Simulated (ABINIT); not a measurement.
# TePb (Fm-3m): a self-consistent loop beyond G0W0, cycle by cycle, part 3 of 4

Aim: iterate the self-energy on TePb (Fm-3m) and follow the gap from cycle to cycle.

ABINIT 10.8.3; PBE and many-body steps on it, plane waves. Known limits of the many-body steps: not at the basis limit; model gap, bands may invert with spin-orbit coupling; mesh may overstate the screening; no spin-orbit coupling; coarse k mesh.

So far. Step 11 (Self-consistent COHSEX, cycle 3): Against the cycle before, the gap moves by +0.014 eV.

### 14. Self-consistent COHSEX, cycle 4

This step: self-consistent COHSEX on PBE, plane waves, norm-conserving pseudopotentials.

run.abi

```
acell 3*1.0 Angstrom
rprim 
  -0.000000000000 3.231000000000 3.231000000000
  3.231000000000 0.000000000000 3.231000000000
  3.231000000000 3.231000000000 0.000000000000
ntypat 2
znucl 52 82
natom 2
typat 1 2
xred 
  0.500000000000 0.500000000000 0.500000000000
  0.000000000000 0.000000000000 0.000000000000
pp_dirpath "pseudos"
pseudos "Te.upf, Pb.upf"
ecut 39
ngkpt 4 4 4
nshiftk 1
shiftk 0 0 0
kptopt 1
chksymbreak 0
istwfk *1
occopt 1
irdwfk 1
optdriver 4
nband 132
gwcalctyp 27
ecutsigx 39
symsigma 0
nkptgw 8
kptgw 
  0.0000000000 0.0000000000 0.0000000000
  0.2500000000 0.0000000000 0.0000000000
  0.5000000000 0.0000000000 0.0000000000
  0.2500000000 0.2500000000 0.0000000000
  0.5000000000 0.2500000000 0.0000000000
  -0.2500000000 0.2500000000 0.0000000000
  0.5000000000 0.5000000000 0.0000000000
  -0.2500000000 0.5000000000 0.2500000000
bdgw 
  19 30
  19 30
  19 30
  19 30
  19 30
  19 30
  19 30
  19 30
ecuteps 5
irdscr 1
irdqps 1
rhoqpmix 0.3
indata_prefix "in"
outdata_prefix "out"
tmpdata_prefix "tmp"
```

Started as:

```
$ OMP_NUM_THREADS=1 mpirun -n 8 abinit run.abi > log
```

The log of the run:

```text
.Version 10.8.3 of ABINIT. v10.8.2 released Aug 2026.

 Symmetries : space group Fm -3 m (#225); Bravais cF (face-center cubic)
[... echo of the input left out ...]
== DATASET  1 ==================================================================
-   mpi_nproc: 8, omp_nthreads: 1 (-1 if OMP is not activated)

--- !DatasetInfo
iteration_state: {dtset: 1, }
dimensions: {natom: 2, nkpt: 8, mband: 132, nsppol: 1, nspinor: 1, nspden: 1, mpw: 5346, }
cutoff_energies: {ecut:  39.0, pawecutdg:  -1.0, }
[...]
.  kptgw no:  3; Maximum DeltaE = (  -0.019   0.000) for band index:  1
[...]
.  kptgw no:  7; Maximum DeltaE = (  -0.007   0.000) for band index:  1
.  kptgw no:  8; Maximum DeltaE = (  -0.020  -0.000) for band index:  1

== END DATASET(S) ==============================================================
================================================================================

 -outvars: echo values of variables after computation  --------
           etotal      0.0000000000E+00
            nband         132
             nkpt           8
          spgroup         225
 [... the other variables as echoed above ...]

 Calculation completed.
```

Wall time 2.2 min (8 MPI ranks of Intel Xeon Platinum 8488C (Sapphire Rapids), shared host); peak memory 3.4 GiB.

Numbers from this step:

```yaml
quasiparticle_gap_on_the_mesh: 1.366 eV
gap_of_the_density_functional_on_the_mesh: 0.7388 eV
k_of_the_valence_top: 0.5, 0, 0
k_of_the_conduction_bottom: 0.5, 0, 0
least_direct_quasiparticle_gap_on_the_computed_points: 1.366 eV
```

Against the cycle before, the gap moves by −0.033 eV.

### 15. Screening, 4×4×4 mesh, 132 bands, screening to 136.1 eV

This step: RPA screening on PBE, plane waves, norm-conserving pseudopotentials.

run.abi

```
acell 3*1.0 Angstrom
rprim 
  -0.000000000000 3.231000000000 3.231000000000
  3.231000000000 0.000000000000 3.231000000000
  3.231000000000 3.231000000000 0.000000000000
ntypat 2
znucl 52 82
natom 2
typat 1 2
xred 
  0.500000000000 0.500000000000 0.500000000000
  0.000000000000 0.000000000000 0.000000000000
pp_dirpath "pseudos"
pseudos "Te.upf, Pb.upf"
ecut 39
ngkpt 4 4 4
nshiftk 1
shiftk 0 0 0
kptopt 1
chksymbreak 0
istwfk *1
occopt 1
irdwfk 1
optdriver 3
nband 132
ecuteps 5
inclvkb 2
awtr 1
symchi 1
gwcalctyp 27
nfreqre 1
nfreqim 0
mbpt_sciss 0.827 eV
nqptdm 1
qptdm 
  0 0 0
indata_prefix "in"
outdata_prefix "out"
tmpdata_prefix "tmp"
```

The log of the run:

```text
.Version 10.8.3 of ABINIT. v10.8.2 released Aug 2026.

 Symmetries : space group Fm -3 m (#225); Bravais cF (face-center cubic)
[... echo of the input left out ...]
== DATASET  1 ==================================================================
-   mpi_nproc: 8, omp_nthreads: 1 (-1 if OMP is not activated)

--- !DatasetInfo
iteration_state: {dtset: 1, }
dimensions: {natom: 2, nkpt: 8, mband: 132, nsppol: 1, nspinor: 1, nspden: 1, mpw: 5346, }
cutoff_energies: {ecut:  39.0, pawecutdg:  -1.0, }
[...]
[... chi0 elements left out ...]
 For q-point:  0.000010 0.000020 0.000030
  dielectric constant =  26.0901
  dielectric constant without local fields =  27.7541

  Average fulfillment of the sum rule on Im[epsilon] for q-point    1 :     67.14  [%]
[... wings left out ...]
== END DATASET(S) ==============================================================
================================================================================

 -outvars: echo values of variables after computation  --------
           etotal      0.0000000000E+00
            nband         132
             nkpt           8
          spgroup         225
 [... the other variables as echoed above ...]

 Calculation completed.
```

Wall time 18 s (8 MPI ranks); peak memory 2.7 GiB; 2.3 min of CPU time.

This step gave:

```
ε∞ with local fields, on this mesh, along the program's q direction : 26.09
the same without local fields                                       : 27.75
plasma frequency                                                    : 30.66 eV
plane waves in the screening matrix                                 : 259
```

This screening uses the functional's bands under a rigid shift, the mean opening of the cycle before.

### 16. Screening, 4×4×4 mesh, 132 bands, screening to 136.1 eV

This step: RPA screening on PBE from quasiparticle energies and orbitals, plane waves, norm-conserving pseudopotentials.

Changes to run.abi since step 15:

```diff
@@ -32,6 +32,12 @@
 nfreqim 0
-mbpt_sciss 0.827 eV
-nqptdm 1
+irdqps 1
+nqptdm 7
 qptdm 
-  0 0 0
+  0.2500000000 0.0000000000 0.0000000000
+  0.5000000000 0.0000000000 0.0000000000
+  0.2500000000 0.2500000000 0.0000000000
+  0.5000000000 0.2500000000 0.0000000000
+  -0.2500000000 0.2500000000 0.0000000000
+  0.5000000000 0.5000000000 0.0000000000
+  -0.2500000000 0.5000000000 0.2500000000
 indata_prefix "in"
```

mrgscr.stdin

```
2
merged
q0_SCR
out_SCR
1
```

Started as:

```
$ OMP_NUM_THREADS=1 mpirun -n 8 abinit run.abi > log; mrgscr < mrgscr.stdin
```

The log of the run:

```text
.Version 10.8.3 of ABINIT. v10.8.2 released Aug 2026.

 Symmetries : space group Fm -3 m (#225); Bravais cF (face-center cubic)
[... echo of the input left out ...]
== DATASET  1 ==================================================================
-   mpi_nproc: 8, omp_nthreads: 1 (-1 if OMP is not activated)

--- !DatasetInfo
iteration_state: {dtset: 1, }
dimensions: {natom: 2, nkpt: 8, mband: 132, nsppol: 1, nspinor: 1, nspden: 1, mpw: 5346, }
cutoff_energies: {ecut:  39.0, pawecutdg:  -1.0, }
[...]
q-point number  1        q = ( 0.250000, 0.000000, 0.000000) [r.l.u.]
--------------------------------------------------------------------------------
[... chi0 elements left out ...]
  Average fulfillment of the sum rule on Im[epsilon] for q-point    2 :     81.28  [%]

--------------------------------------------------------------------------------
  q-point number  2        q = ( 0.500000, 0.000000, 0.000000) [r.l.u.]
--------------------------------------------------------------------------------
[... chi0 elements left out ...]
  Average fulfillment of the sum rule on Im[epsilon] for q-point    3 :     75.58  [%]

 [... 5 further q-points ...]
```

Wall time 57 s (8 MPI ranks); peak memory 2.7 GiB; 7.6 min of CPU time.

This step gave:

```yaml
plasma_frequency: 30.66 eV
plane_waves_in_the_screening_matrix: 259
```

This screening reads the quasiparticle levels of the cycle before.

### 17. Self-consistent COHSEX, cycle 5

This step: self-consistent COHSEX on PBE, plane waves, norm-conserving pseudopotentials.

Changes to run.abi since step 16:

```diff
@@ -23,14 +23,10 @@
 irdwfk 1
-optdriver 3
+optdriver 4
 nband 132
-ecuteps 5
-inclvkb 2
-awtr 1
-symchi 1
 gwcalctyp 27
-nfreqre 1
-nfreqim 0
-irdqps 1
-nqptdm 7
-qptdm 
+ecutsigx 39
+symsigma 0
+nkptgw 8
+kptgw 
+  0.0000000000 0.0000000000 0.0000000000
   0.2500000000 0.0000000000 0.0000000000
@@ -42,2 +38,15 @@
   -0.2500000000 0.5000000000 0.2500000000
+bdgw 
+  19 30
+  19 30
+  19 30
+  19 30
+  19 30
+  19 30
+  19 30
+  19 30
+ecuteps 5
+irdscr 1
+irdqps 1
+rhoqpmix 0.3
 indata_prefix "in"
```

Started as:

```
$ OMP_NUM_THREADS=1 mpirun -n 8 abinit run.abi > log
```

The log of the run:

```text
.Version 10.8.3 of ABINIT. v10.8.2 released Aug 2026.

 Symmetries : space group Fm -3 m (#225); Bravais cF (face-center cubic)
[... echo of the input left out ...]
== DATASET  1 ==================================================================
-   mpi_nproc: 8, omp_nthreads: 1 (-1 if OMP is not activated)

--- !DatasetInfo
iteration_state: {dtset: 1, }
dimensions: {natom: 2, nkpt: 8, mband: 132, nsppol: 1, nspinor: 1, nspden: 1, mpw: 5346, }
cutoff_energies: {ecut:  39.0, pawecutdg:  -1.0, }
[...]
.  kptgw no:  3; Maximum DeltaE = (  -0.021   0.000) for band index:  1
[...]
.  kptgw no:  7; Maximum DeltaE = (  -0.015   0.000) for band index:  1
.  kptgw no:  8; Maximum DeltaE = (  -0.022   0.000) for band index:  1

== END DATASET(S) ==============================================================
================================================================================

 -outvars: echo values of variables after computation  --------
           etotal      0.0000000000E+00
            nband         132
             nkpt           8
          spgroup         225
 [... the other variables as echoed above ...]

 Calculation completed.
```

Run time: 2.1 min. Hardware: 8 MPI ranks; peak memory 3.4 GiB; 17 min of CPU time.

Numbers from this step:

```
quasiparticle gap on the mesh                         : 1.333 eV
gap of the density functional on the mesh             : 0.7388 eV
k of the valence top                                  : 0.5, 0, 0
k of the conduction bottom                            : 0.5, 0, 0
least direct quasiparticle gap on the computed points : 1.333 eV
```

Against the cycle before, the gap moves by −0.033 eV.

### 18. Screening, 4×4×4 mesh, 132 bands, screening to 136.1 eV

This step: RPA screening on PBE, plane waves, norm-conserving pseudopotentials.

run.abi

```
acell 3*1.0 Angstrom
rprim 
  -0.000000000000 3.231000000000 3.231000000000
  3.231000000000 0.000000000000 3.231000000000
  3.231000000000 3.231000000000 0.000000000000
ntypat 2
znucl 52 82
natom 2
typat 1 2
xred 
  0.500000000000 0.500000000000 0.500000000000
  0.000000000000 0.000000000000 0.000000000000
pp_dirpath "pseudos"
pseudos "Te.upf, Pb.upf"
ecut 39
ngkpt 4 4 4
nshiftk 1
shiftk 0 0 0
kptopt 1
chksymbreak 0
istwfk *1
occopt 1
irdwfk 1
optdriver 3
nband 132
ecuteps 5
inclvkb 2
awtr 1
symchi 1
gwcalctyp 27
nfreqre 1
nfreqim 0
mbpt_sciss 0.797 eV
nqptdm 1
qptdm 
  0 0 0
indata_prefix "in"
outdata_prefix "out"
tmpdata_prefix "tmp"
```

The log of the run:

```text
.Version 10.8.3 of ABINIT. v10.8.2 released Aug 2026.

 Symmetries : space group Fm -3 m (#225); Bravais cF (face-center cubic)
[... echo of the input left out ...]
== DATASET  1 ==================================================================
-   mpi_nproc: 8, omp_nthreads: 1 (-1 if OMP is not activated)

--- !DatasetInfo
iteration_state: {dtset: 1, }
dimensions: {natom: 2, nkpt: 8, mband: 132, nsppol: 1, nspinor: 1, nspden: 1, mpw: 5346, }
cutoff_energies: {ecut:  39.0, pawecutdg:  -1.0, }
[...]
[... chi0 elements left out ...]
 For q-point:  0.000010 0.000020 0.000030
  dielectric constant =  26.3824
  dielectric constant without local fields =  28.0692

  Average fulfillment of the sum rule on Im[epsilon] for q-point    1 :     67.09  [%]
[... wings left out ...]
== END DATASET(S) ==============================================================
================================================================================

 -outvars: echo values of variables after computation  --------
           etotal      0.0000000000E+00
            nband         132
             nkpt           8
          spgroup         225
 [... the other variables as echoed above ...]

 Calculation completed.
```

The job ended after 23 s (8 MPI ranks; peak memory 2.8 GiB).

Numbers from this step:

```
ε∞ with local fields, on this mesh, along the program's q direction : 26.38
the same without local fields                                       : 28.07
plasma frequency                                                    : 30.66 eV
plane waves in the screening matrix                                 : 259
```

This screening uses the functional's bands under a rigid shift, the mean opening of the cycle before.

### 19. Screening, 4×4×4 mesh, 132 bands, screening to 136.1 eV

This step: RPA screening on PBE from quasiparticle energies and orbitals, plane waves, norm-conserving pseudopotentials.

Changes to run.abi since step 18:

```diff
@@ -32,6 +32,12 @@
 nfreqim 0
-mbpt_sciss 0.797 eV
-nqptdm 1
+irdqps 1
+nqptdm 7
 qptdm 
-  0 0 0
+  0.2500000000 0.0000000000 0.0000000000
+  0.5000000000 0.0000000000 0.0000000000
+  0.2500000000 0.2500000000 0.0000000000
+  0.5000000000 0.2500000000 0.0000000000
+  -0.2500000000 0.2500000000 0.0000000000
+  0.5000000000 0.5000000000 0.0000000000
+  -0.2500000000 0.5000000000 0.2500000000
 indata_prefix "in"
```

mrgscr.stdin is that of step 16.

Started as:

```
$ OMP_NUM_THREADS=1 mpirun -n 8 abinit run.abi > log; mrgscr < mrgscr.stdin
```

The log of the run:

```text
.Version 10.8.3 of ABINIT. v10.8.2 released Aug 2026.

 Symmetries : space group Fm -3 m (#225); Bravais cF (face-center cubic)
[... echo of the input left out ...]
== DATASET  1 ==================================================================
-   mpi_nproc: 8, omp_nthreads: 1 (-1 if OMP is not activated)

--- !DatasetInfo
iteration_state: {dtset: 1, }
dimensions: {natom: 2, nkpt: 8, mband: 132, nsppol: 1, nspinor: 1, nspden: 1, mpw: 5346, }
cutoff_energies: {ecut:  39.0, pawecutdg:  -1.0, }
[...]
q-point number  1        q = ( 0.250000, 0.000000, 0.000000) [r.l.u.]
--------------------------------------------------------------------------------
[... chi0 elements left out ...]
  Average fulfillment of the sum rule on Im[epsilon] for q-point    2 :     81.24  [%]

--------------------------------------------------------------------------------
  q-point number  2        q = ( 0.500000, 0.000000, 0.000000) [r.l.u.]
--------------------------------------------------------------------------------
[... chi0 elements left out ...]
  Average fulfillment of the sum rule on Im[epsilon] for q-point    3 :     75.57  [%]

 [... 5 further q-points ...]
```

Run time: 60 s. Hardware: 8 MPI ranks; peak memory 2.7 GiB; 8 min of CPU time.

Numbers from this step:

* plasma frequency: 30.66 eV
* plane waves in the screening matrix: 259

This screening reads the quasiparticle levels of the cycle before.

### 20. Self-consistent COHSEX, cycle 6

This step: self-consistent COHSEX on PBE, plane waves, norm-conserving pseudopotentials.

Changes to run.abi since step 19:

```diff
@@ -23,14 +23,10 @@
 irdwfk 1
-optdriver 3
+optdriver 4
 nband 132
-ecuteps 5
-inclvkb 2
-awtr 1
-symchi 1
 gwcalctyp 27
-nfreqre 1
-nfreqim 0
-irdqps 1
-nqptdm 7
-qptdm 
+ecutsigx 39
+symsigma 0
+nkptgw 8
+kptgw 
+  0.0000000000 0.0000000000 0.0000000000
   0.2500000000 0.0000000000 0.0000000000
@@ -42,2 +38,15 @@
   -0.2500000000 0.5000000000 0.2500000000
+bdgw 
+  19 30
+  19 30
+  19 30
+  19 30
+  19 30
+  19 30
+  19 30
+  19 30
+ecuteps 5
+irdscr 1
+irdqps 1
+rhoqpmix 0.3
 indata_prefix "in"
```

Started as:

```
$ OMP_NUM_THREADS=1 mpirun -n 8 abinit run.abi > log
```

The log of the run:

```text
.Version 10.8.3 of ABINIT. v10.8.2 released Aug 2026.

 Symmetries : space group Fm -3 m (#225); Bravais cF (face-center cubic)
[... echo of the input left out ...]
== DATASET  1 ==================================================================
-   mpi_nproc: 8, omp_nthreads: 1 (-1 if OMP is not activated)

--- !DatasetInfo
iteration_state: {dtset: 1, }
dimensions: {natom: 2, nkpt: 8, mband: 132, nsppol: 1, nspinor: 1, nspden: 1, mpw: 5346, }
cutoff_energies: {ecut:  39.0, pawecutdg:  -1.0, }
[...]
.  kptgw no:  3; Maximum DeltaE = (   0.006   0.000) for band index:  8
[...]
.  kptgw no:  7; Maximum DeltaE = (  -0.010  -0.000) for band index: 12
.  kptgw no:  8; Maximum DeltaE = (  -0.012   0.000) for band index:  6

== END DATASET(S) ==============================================================
================================================================================

 -outvars: echo values of variables after computation  --------
           etotal      0.0000000000E+00
            nband         132
             nkpt           8
          spgroup         225
 [... the other variables as echoed above ...]

 Calculation completed.
```

Run time: 93 s. Hardware: 8 MPI ranks; peak memory 3.4 GiB; 12 min of CPU time.

This step gave:

* quasiparticle gap on the mesh: 1.316 eV
* gap of the density functional on the mesh: 0.7388 eV
* k of the valence top: 0.5, 0, 0
* k of the conduction bottom: 0.5, 0, 0
* least direct quasiparticle gap on the computed points: 1.316 eV

Against the cycle before, the gap moves by −0.017 eV.

### 21. Screening, 4×4×4 mesh, 132 bands, screening to 136.1 eV

This step: RPA screening on PBE, plane waves, norm-conserving pseudopotentials.

run.abi

```
acell 3*1.0 Angstrom
rprim 
  -0.000000000000 3.231000000000 3.231000000000
  3.231000000000 0.000000000000 3.231000000000
  3.231000000000 3.231000000000 0.000000000000
ntypat 2
znucl 52 82
natom 2
typat 1 2
xred 
  0.500000000000 0.500000000000 0.500000000000
  0.000000000000 0.000000000000 0.000000000000
pp_dirpath "pseudos"
pseudos "Te.upf, Pb.upf"
ecut 39
ngkpt 4 4 4
nshiftk 1
shiftk 0 0 0
kptopt 1
chksymbreak 0
istwfk *1
occopt 1
irdwfk 1
optdriver 3
nband 132
ecuteps 5
inclvkb 2
awtr 1
symchi 1
gwcalctyp 27
nfreqre 1
nfreqim 0
mbpt_sciss 0.783 eV
nqptdm 1
qptdm 
  0 0 0
indata_prefix "in"
outdata_prefix "out"
tmpdata_prefix "tmp"
```

The log of the run:

```text
.Version 10.8.3 of ABINIT. v10.8.2 released Aug 2026.

 Symmetries : space group Fm -3 m (#225); Bravais cF (face-center cubic)
[... echo of the input left out ...]
== DATASET  1 ==================================================================
-   mpi_nproc: 8, omp_nthreads: 1 (-1 if OMP is not activated)

--- !DatasetInfo
iteration_state: {dtset: 1, }
dimensions: {natom: 2, nkpt: 8, mband: 132, nsppol: 1, nspinor: 1, nspden: 1, mpw: 5346, }
cutoff_energies: {ecut:  39.0, pawecutdg:  -1.0, }
[...]
[... chi0 elements left out ...]
 For q-point:  0.000010 0.000020 0.000030
  dielectric constant =  26.5213
  dielectric constant without local fields =  28.2190

  Average fulfillment of the sum rule on Im[epsilon] for q-point    1 :     67.07  [%]
[... wings left out ...]
== END DATASET(S) ==============================================================
================================================================================

 -outvars: echo values of variables after computation  --------
           etotal      0.0000000000E+00
            nband         132
             nkpt           8
          spgroup         225
 [... the other variables as echoed above ...]

 Calculation completed.
```

It took 17 s on 8 MPI ranks; peak memory 2.7 GiB; 2.3 min of CPU time.

Numbers from this step:

- ε∞ with local fields, on this mesh, along the program's q direction: 26.52
- the same without local fields: 28.22
- plasma frequency: 30.66 eV
- plane waves in the screening matrix: 259

This screening uses the functional's bands under a rigid shift, the mean opening of the cycle before.

(Part 3 of 4 ends here.)

[Paths, hosts, dates, memory and timing lines, banners, echoed tables and standing remarks are left out of the program output.]

[Logs are printed without paths, hosts, clocks, repeated set-up lines and the standing remarks that a program may print on its own settings, such as how far it seeks lower states.]

[Runs of the session that timed out or met a known fault of the program may be left out.]

[Hosts, paths, dates, database ids (printed as entryN), source tags and the programs' standing remarks are cut or masked in the printed files.]

[G0W0 gaps are taken among the corrected bands and points alone; a level outside them can change the order at an edge.]

[Where the unnamed code stands beside ABINIT at settings called matched, ABINIT's density can come from a denser mesh and the files from another edition; pairs whose starting gaps differed by over 0.03 eV were left out, so agreement reads better than it is.]
